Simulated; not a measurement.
**The (100) face of bcc Mo (8-atom slab): surface electronic structure**

Wanted: the bands by layer, the work function or ionisation potential, and valence spectra of the (100) face of bcc Mo (8-atom slab).

Calculated with an electronic-structure code; DFT, PBEsol, plane-wave PAW, default files, scalar-relativistic.

This is a report of a sequence of runs, with most program output left out.

### Step 1. Set-up

Symmetry: Im-3m, No. 229, cubic system. Conventional cell: a = 3.147 Å, b = 3.147 Å, c = 3.147 Å, α = 90.00°, β = 90.00°, γ = 90.00°. Nearest to Mo lie 8 Mo at 2.73 Å.

### Step 2. The crystal that the slab is cut from

The crystal itself, as given and without relaxation, is the reference for what the surface changes.

File input.yaml:

```yaml
crystal:
  lattice:
    - [-1.573415, 1.573415, 1.573415]
    - [1.573415, -1.573415, 1.573415]
    - [1.573415, 1.573415, -1.573415]
  atoms:
    - { symbol: Mo, position: [0.0, 0.0, 0.0] }
kpoints:
  mp_grid: { grid: [10, 10, 10] }
scf:
  occupations: { method: fermi_dirac, width: 0.05 }
  n_extra_bands: 4
hamiltonian:
  xc: pbesol
  pseudopotentials: { kind: paw }
output:
  forces: true
  stress: true
```

Run with:

```sh
> dft run input.yaml --threads 8 --pin off --max-ram 23552MiB --backend cpu --events-out ev --progress --plain --runs-dir out
```

Elapsed: 0.83 s, on 8 threads of Arm Neoverse V1, shared host; peak memory 0.27 GiB; 1.4 s of CPU time.

Numbers from this step:

- free energy: -4897.4543 eV
- energy at zero smearing: -4897.4500 eV
- smearing term TS: 0.008483 eV
- Fermi energy: 21.16 eV
- symmetry operations: 48
- pressure: -4.886 GPa

At this lattice the functional leaves a pressure of -4.9 GPa, which narrows the bands against the functional's own equilibrium.

The run ends at a pressure of -4.89 GPa.

### Step 3. Relaxation

System of this step: Mo. The cell holds 8 atoms: 8 Mo. Cell: a = 3.147 Å, b = 3.147 Å, c = 24.014 Å, α = 90.0°, β = 90.0°, γ = 90.0°. It derives from Mo. How the cell was made: stoichiometric; both faces alike. Regions: L1, 1 atom (1 Mo); L2, 1 atom (1 Mo); L3, 1 atom (1 Mo); mid, 2 atoms (2 Mo); rest, 3 atoms (3 Mo). Vacuum lies along c.

Levels and vacuum steps follow bond lengths, so the atoms are relaxed first. 2 atoms are held to stand for the bulk.

File input.yaml:

```yaml
crystal:
  lattice:
    - [3.14683, 0.0, 0.0]
    - [0.0, 3.14683, 0.0]
    - [0.0, 0.0, 24.013905]
  atoms:
    - { symbol: Mo, position: [1.0, 1.0, 0.72932349] }
    - { symbol: Mo, position: [0.5, 0.5, 0.663802493] }
    - { symbol: Mo, position: [1.0, 1.0, 0.598281496] }
    - { symbol: Mo, position: [0.5, 0.5, 0.532760499] }
    - { symbol: Mo, position: [1.0, 1.0, 0.467239501] }
    - { symbol: Mo, position: [0.5, 0.5, 0.401718504] }
    - { symbol: Mo, position: [1.0, 1.0, 0.336197507] }
    - { symbol: Mo, position: [0.5, 0.5, 0.27067651] }
kpoints:
  mp_grid: { grid: [10, 10, 1] }
scf:
  occupations: { method: fermi_dirac, width: 0.05 }
  n_extra_bands: 8
hamiltonian:
  xc: pbesol
  pseudopotentials: { kind: paw }
output:
  forces: true
  write_potential: true
  volumetric_format: []
relax:
  f_tol: 0.03
  max_steps: 45
  constraints: [{ sites: [3, 4] }]
```

The job ended after 13 s (8 threads; peak memory 1 GiB; 1.7 min of CPU time).

The steps of the relaxation:

```
step  energy less that of the first step (eV)  largest force component (eV/Å)
   1                                   0.0000                          1.8093
   2                                  -0.3756                          0.6525
   3                                  -0.4016                          0.5368
   4                                  -0.4620                          0.0523
   5                                  -0.4623                          0.0179
```

Forces are held to the 16 operations that the run works with; a distortion that breaks them can't arise in this run.

The atoms that moved most (Å):

```
atom     dx     dy      dz  length
 Mo1  0.000  0.000  -0.235   0.235
 Mo8  0.000  0.000   0.235   0.235
 Mo3  0.000  0.000  -0.060   0.060
 Mo6  0.000  0.000   0.060   0.060
```

The relaxed structure:

```cif
data_structure
_symmetry_space_group_name_H-M 'P 1'
_symmetry_Int_Tables_number 1
_cell_length_a 3.1468
_cell_length_b 3.1468
_cell_length_c 24.0139
_cell_angle_alpha 90.000
_cell_angle_beta 90.000
_cell_angle_gamma 90.000
_cell_volume 237.80
loop_
_atom_site_label
_atom_site_type_symbol
_atom_site_fract_x
_atom_site_fract_y
_atom_site_fract_z
_atom_site_occupancy
Mo1 Mo 0.00000 0.00000 0.71954 1
Mo2 Mo 0.50000 0.50000 0.66360 1
Mo3 Mo 0.00000 0.00000 0.59577 1
Mo4 Mo 0.50000 0.50000 0.53276 1
Mo5 Mo 0.00000 0.00000 0.46724 1
Mo6 Mo 0.50000 0.50000 0.40423 1
Mo7 Mo 0.00000 0.00000 0.33640 1
Mo8 Mo 0.50000 0.50000 0.28046 1
```

Numbers from this step:

```yaml
free_energy: -39175.3779 eV
energy_at_zero_smearing: -39175.3428 eV
smearing_term_ts: 0.07029 eV
fermi_energy: 9.119 eV
symmetry_operations: 16
work_function_upper_face: 3.946 eV
work_function_lower_face: 3.946 eV
```

The relaxation ends 58 meV an atom lower, with a largest force component of 0.018 eV/Å on the free atoms.

### Step 4. Bands by layer

This is the main run. States are solved along the surface zone's path and weighed by where they lie along the normal, since photoemission sees the top layers.

File input.yaml:

```yaml
crystal:
  lattice:
    - [3.14683, 0.0, 0.0]
    - [0.0, 3.14683, 0.0]
    - [0.0, 0.0, 24.013905]
  atoms:
    - { symbol: Mo, position: [1.0, 1.0, 0.7195441917] }
    - { symbol: Mo, position: [0.5, 0.5, 0.6636009094] }
    - { symbol: Mo, position: [1.0, 1.0, 0.5957667953] }
    - { symbol: Mo, position: [0.5, 0.5, 0.532760499] }
    - { symbol: Mo, position: [1.0, 1.0, 0.467239501] }
    - { symbol: Mo, position: [0.5, 0.5, 0.4042332047] }
    - { symbol: Mo, position: [1.0, 1.0, 0.3363990906] }
    - { symbol: Mo, position: [0.5, 0.5, 0.2804558083] }
kpoints:
  mp_grid: { grid: [12, 12, 1] }
scf:
  occupations: { method: fermi_dirac, width: 0.05 }
  n_extra_bands: 9
hamiltonian:
  xc: pbesol
  pseudopotentials: { kind: paw }
output:
  forces: true
  write_potential: true
  volumetric_format: []
  dos:
    projected: true
    de: 0.05
    e_range: [-30, 12]
    method: { smearing: { sigma: 0.15, scheme: gaussian } }
  eigenstates:
    kpoints:
      - [0.5, 0.5, 0.0]
      - [0.475, 0.475, 0.0]
      - [0.45, 0.45, 0.0]
      - [0.425, 0.425, 0.0]
      - [0.4, 0.4, 0.0]
      - [0.375, 0.375, 0.0]
      # [... 40 more points ...]
      - [0.5, 0.42857143, 0.0]
      - [0.5, 0.46428571, 0.0]
    e_range: [-8.0, 4.0]
    unfold:
      supercell_matrix: [[1, 0, 0], [0, 1, 0], [0, 0, 1]]
      layers:
        axis: 3
        edges: [0.113885, 0.370316, 0.410139, 0.589861, 0.629683, 0.886114]
```

Elapsed: 11 s, on 8 threads; peak memory 1.2 GiB; 81 s of CPU time.

This step gave:

| Property | Result |
| --- | --- |
| free energy | -39175.3841 eV |
| energy at zero smearing | -39175.3552 eV |
| smearing term TS | 0.05768 eV |
| Fermi energy | 9.143 eV |
| zero of energy | Fermi level |
| share of occupied states in no projected shell | 0.0114 of the occupied states in the window |
| DOS at the Fermi level | 7.027 states/eV/cell |
| work function, upper face | 3.943 eV |
| work function, lower face | 3.943 eV |

A(k,E), total over k along the path and E. Zero: Fermi level.

Ten even steps from '_' (0.0 eV⁻¹) to '@' (12.0 eV⁻¹), each cell a mean:
```
____--::__::::::--::::--..----==**------......::::::::..____
::____==::......--====::------==::------==--------..__::..::
..::__..==--....::--==####**++--::::::::----------..::__::..
____::__..--====++**##**++**++--::--====::..====--++..::____
::......______....::--++++++==========--++**====--::--....::
..--::::::::::..::..::##@@##==--====::::..____..::====----..
::::==++==------::++##++--++****++++**==::::----------==::::
--++++++++::--==**++--..____--==----::==++++..__::------++--
++----==##%%**++++::__________::==------::::--==--......--++
==++++**##@@**==..__________....::--==--++**##++++**%%##++==
@@%%##**==++@@++====--------::..__..::**##****####++==**%%@@
..::::--==----++--::::::::::--::::..----......::--====--::..
::::------==========--::::::::======--::::------++**==--::::
::..........::--++--::----------++==::::....::--==--::....::
..::--::..........====::::::==++==--==----------..__::--::..
::..________........::======--....::--------::__________..::
______________......................________________________
________________..__..........__..__________________________
__________________..__________..____________________________
____________________..........______________________________
____________________________________________________________
____________________________________________________________
```
Columns: k along the path (Å⁻¹) from 0 to 3.41; rows upwards: E (eV) from -7.7 to 0.981.

A(k,E), top over k along the path and E. Zero: Fermi level.

Ten even steps from '_' (0.01 eV⁻¹) to '@' (3.48 eV⁻¹), each cell a mean:
```
____++::..::--::....::::..::--==++::::::..__..::::--::::..__
::____**--..::::--====::::------..::::::--------==::..::__::
__..__..**==::::::--==%%@@##++--::......::::::====..--__..__
____..__..==****%%%%@@##**##**==::------....====--++....____
::....________::::----++++++==++==------++++------::::__..::
..::::::::::::..::....==++++::::--==::::..______..--------..
::::++++------::..--++--..::==++++==##==::::--::::----==::::
==******==::::::--==::______..----::::--++++..__..::--==**==
**==--==%%%%**++++..__________..--------::..--==::....::==**
--======++##++--..__________....::::----==++**++++**%%##==--
++++====--++%%**++==------::::::__....==++++++****++--====++
__....::--::::==--::::::::----::::::==--......::--==--::..__
::::::::::::::------::......::==++++--..::::::::----::::::::
....____..__....--::::------::::--::::::....::--::....__....
__......______....--==--::::====::::--------::..______....__
________________..__..::----..................______________
__________________..__________..____________________________
____________________..........______________________________
____________________________________________________________
____________________________________________________________
____________________________________________________________
____________________________________________________________
```
Columns: k along the path (Å⁻¹) from 0 to 3.41; rows upwards: E (eV) from -7.7 to 0.981.

A(k,E), middle over k along the path and E. Zero: Fermi level.

Ten even steps from '_' (0.0 eV⁻¹) to '@' (6.1 eV⁻¹), each cell a mean:
```
______________..--::..::__::::--==::--::..____::::__________
::______________..----......::::::------::::::::..________::
__::______________..::--------::::::....::--::....______::__
____::__________....::::::::......::----....::::....__::____
..__....__________..::----::::....::--::--==----::..::..__..
......::..__..__....::**%%**--::::::....________::----::....
____::::::::::::::++**==::==++====----::....::::::::::::..__
..::::--==::--++++==::______::--::....::--::____::--::......
::..::--==++==----..__________::--::..........::::..__....::
----====**%%++::________________..--::..::====::::--++==----
@@%%##++----++--::::::::::......____::++++++++++==----**%%@@
..::::----::::--::............______..............::==--::..
__....::::====--::--::......::::..::::::::------==++::....__
______........::==....::::::::::==--::....__..::====::______
..::--::......__..--::......::==------::....::--..__::--::..
::..________....____::------::....::--------::__________..::
______________....______..______....________________________
________________..______________..__________________________
__________________....________..____________________________
____________________..........______________________________
____________________________________________________________
____________________________________________________________
```
Columns: k along the path (Å⁻¹) from 0 to 3.41; rows upwards: E (eV) from -7.7 to 0.981.

Peaks of A(k,E) at the labelled points: for each region the eleven nearest the zero at most, each over 6 % of that point's highest, and the highest may be left out; weight and spread sum the levels within three half widths or 0.3 eV, so near peaks share levels. Peaks of the spectral function, the first 40 of 78 rows:

```
point  weight on  E (eV)  A (1/eV)  weight near the peak  rms spread of levels (eV)
    M      total   -4.16     8.271                     2                          0
    M      total   -3.18     20.09                     6                       0.04
    M      total   -2.82      9.51                     2                          0
    M      total   -2.26     15.67                     4                      0.019
    M      total   -1.76     8.572                     2                          0
    M      total   -0.92       8.1                     2                          0
    M      total    0.34     8.083                     2                          0
    M        top   -4.16     2.278                 0.558                          0
    M        top   -3.14     3.617                 0.971                      0.032
    M        top   -2.82     2.313                 0.496                          0
    M        top   -2.26     5.293                 1.362                      0.019
    M        top   -1.76     3.177                 0.752                          0
    M        top   -0.92     2.317                 0.571                          0
    M        top    0.34     1.631                 0.399                          0
    M     middle   -4.16      1.54                  0.35                          0
    M     middle    -3.2     10.22                 3.143                      0.042
    M     middle   -2.84     3.267                 1.489                      0.151
    M     middle   -2.26     3.302                 0.821                      0.019
    M     middle   -1.76     1.657                 0.374                          0
    M     middle   -0.92     2.424                 0.599                          0
    M     middle    0.34     3.757                 0.939                          0
    Γ      total   -3.92     4.577                     1                          0
    Γ      total   -3.48     5.063                     3                      0.116
    Γ      total   -3.24     8.216                     3                      0.116
    Γ      total   -1.54     5.525                     2                      0.121
    Γ      total    -1.2     17.92                     6                      0.076
    Γ      total   -0.86     10.23                     3                      0.089
    Γ      total   -0.44     10.81                     3                      0.046
    Γ      total   -0.02     13.87                     5                      0.086
    Γ      total    0.14     10.99                     6                      0.149
    Γ      total    0.38     5.625                     3                       0.11
    Γ        top   -3.92     0.922                 0.187                          0
    Γ        top   -3.48     1.891                 0.906                      0.124
    Γ        top   -3.24     2.094                 0.906                      0.124
    Γ        top   -1.54     0.909                  0.34                       0.12
    Γ        top   -1.16     2.485                 1.566                      0.159
    Γ        top   -1.06     2.544                 1.566                      0.159
    Γ        top   -0.86     2.994                 0.982                      0.092
    Γ        top   -0.42     3.765                 1.021                      0.044
    Γ        top   -0.02     5.661                 1.924                      0.082
```

The DOS has structure finer than the step of the table below, so its rows give means over 0.5 eV, whole bins alone (the curve runs from -8.72 to 0.775 eV). Peaks (eV: height): total -3.92: 11.4, -3.12: 13.9, -1.62: 11.7, -0.42: 10.5; Mo 4d -3.92: 9.52, -3.12: 13.0, -1.62: 10.1, -0.42: 9.64; Mo 5s -4.72: 2.11, -3.83: 1.76, -3.33: 1.09, -1.52: 1.33; Mo 5p* -3.12: 0.229, -1.73: 0.366, -0.03: 0.400, 0.38: 0.375.

* holds the states left over by the projection beside any projected weight of its own. DOS against E, zero at the Fermi level; means over each step; values in states/eV/cell:

```
E (eV)   total    Mo 4d   Mo 5s   Mo 5p*
  -7.5  3.4e-5        0  3.3e-5        0
  -7.0  0.0854   3.3e-4  0.0840  0.00101
  -6.5   0.306  0.00404   0.296  0.00587
  -6.0   0.540   0.0208   0.504   0.0150
  -5.5    1.06    0.266   0.767   0.0304
  -5.0    4.78     3.33    1.38   0.0773
  -4.5    7.88     6.24    1.52    0.127
  -4.0    9.79     8.28    1.34    0.168
  -3.5    9.23     8.07    1.01    0.158
  -3.0    13.0     12.3   0.487    0.221
  -2.5    10.1     9.58   0.344    0.194
  -2.0    9.62     8.72   0.641    0.254
  -1.5    10.3     8.85    1.11    0.347
  -1.0    6.25     5.19   0.750    0.311
  -0.5    9.03     8.19   0.575    0.267
   0.0    7.11     6.22   0.566    0.324
   0.5    6.03     5.18   0.559    0.290
```

This run's widths, added to any smearing of the DOS itself: Gaussian 0.15 eV, Lorentzian 0.1 eV. Intensity against binding energy, zero at the Fermi level; values in % of the maximum within 13 eV:

```
binding energy (eV)  21.2 eV  40.8 eV  1486.7 eV  8047.8 eV
               -1.0    0.867    0.937      0.868      0.941
               -0.5     1.89     2.07       1.89       2.00
                0.0     29.3     32.5       29.1       30.2
                0.5     68.7     77.9       67.5       67.1
                1.0     42.5     45.0       43.6       55.4
                1.5     73.0     75.0       74.8       90.7
                2.0     70.1     72.0       70.5       71.5
                2.5     78.1     81.4       77.3       68.1
                3.0     98.9     99.2       98.7       87.7
                3.5     63.2     64.6       64.5       76.8
                4.0     67.7     66.8       70.4       92.0
                4.5     49.9     48.6       53.2       82.7
                5.0     27.7     26.6       31.1       63.6
                5.5     3.50     3.50       5.63       28.5
                6.0     1.08     1.13       2.36       16.3
                6.5    0.594    0.624       1.33       9.35
                7.0    0.388    0.399      0.607       2.98
                7.5    0.285    0.288      0.317      0.637
                8.0    0.223    0.226      0.241      0.415
                8.5    0.181    0.183      0.192      0.308
```

Maxima picked by a test of local sharpness, so broad peaks and shoulders can be missing; peaks within 0.45 eV of a curve's cut are left out. Valence peaks, by row:

```
photon energy (eV)  binding energy (eV)  height (% of the maximum within 13 eV)  main shell  its share (%)
              21.2                  3.9                                   70.22       Mo 4d          99.76
              21.2                 3.05                                     100       Mo 4d          99.89
              21.2                  1.7                                   79.22       Mo 4d          99.77
              21.2                  0.4                                   71.68       Mo 4d          99.84
              40.8                  3.9                                   69.74       Mo 4d          99.51
              40.8                 3.05                                     100       Mo 4d          99.85
              40.8                  1.7                                   81.46       Mo 4d          99.69
              40.8                  0.4                                   81.92       Mo 4d          99.83
              1487                  3.9                                   73.36       Mo 4d          94.14
              1487                  3.1                                     100       Mo 4d          98.04
              1487                  1.7                                   80.46       Mo 4d          96.15
              1487                  0.4                                   70.15       Mo 4d          97.55
              8048                 6.65                                   9.601       Mo 5s          95.99
              8048                 5.55                                   28.76       Mo 5s          92.42
              8048                  4.7                                   91.64       Mo 5s          63.87
              8048                  3.9                                     100       Mo 4d          51.01
              8048                  3.2                                   97.17       Mo 4d          71.54
              8048                  1.6                                   94.36       Mo 4d          59.57
              8048                 0.45                                   68.57       Mo 4d          72.85
```

(Continued in part 2 of 2.)

[Logs are printed without paths, hosts, clocks, repeated set-up lines and the standing remarks that a program may print on its own settings, such as how far it seeks lower states.]

[Hosts, paths, dates, database ids (printed as entryN), source tags and the programs' standing remarks are cut or masked in the printed files.]

[Maps of the electrostatic potential energy from the program leave out the sawtooth potential of an applied field or a dipole correction, so their vacuum need not be flat; work functions include it.]
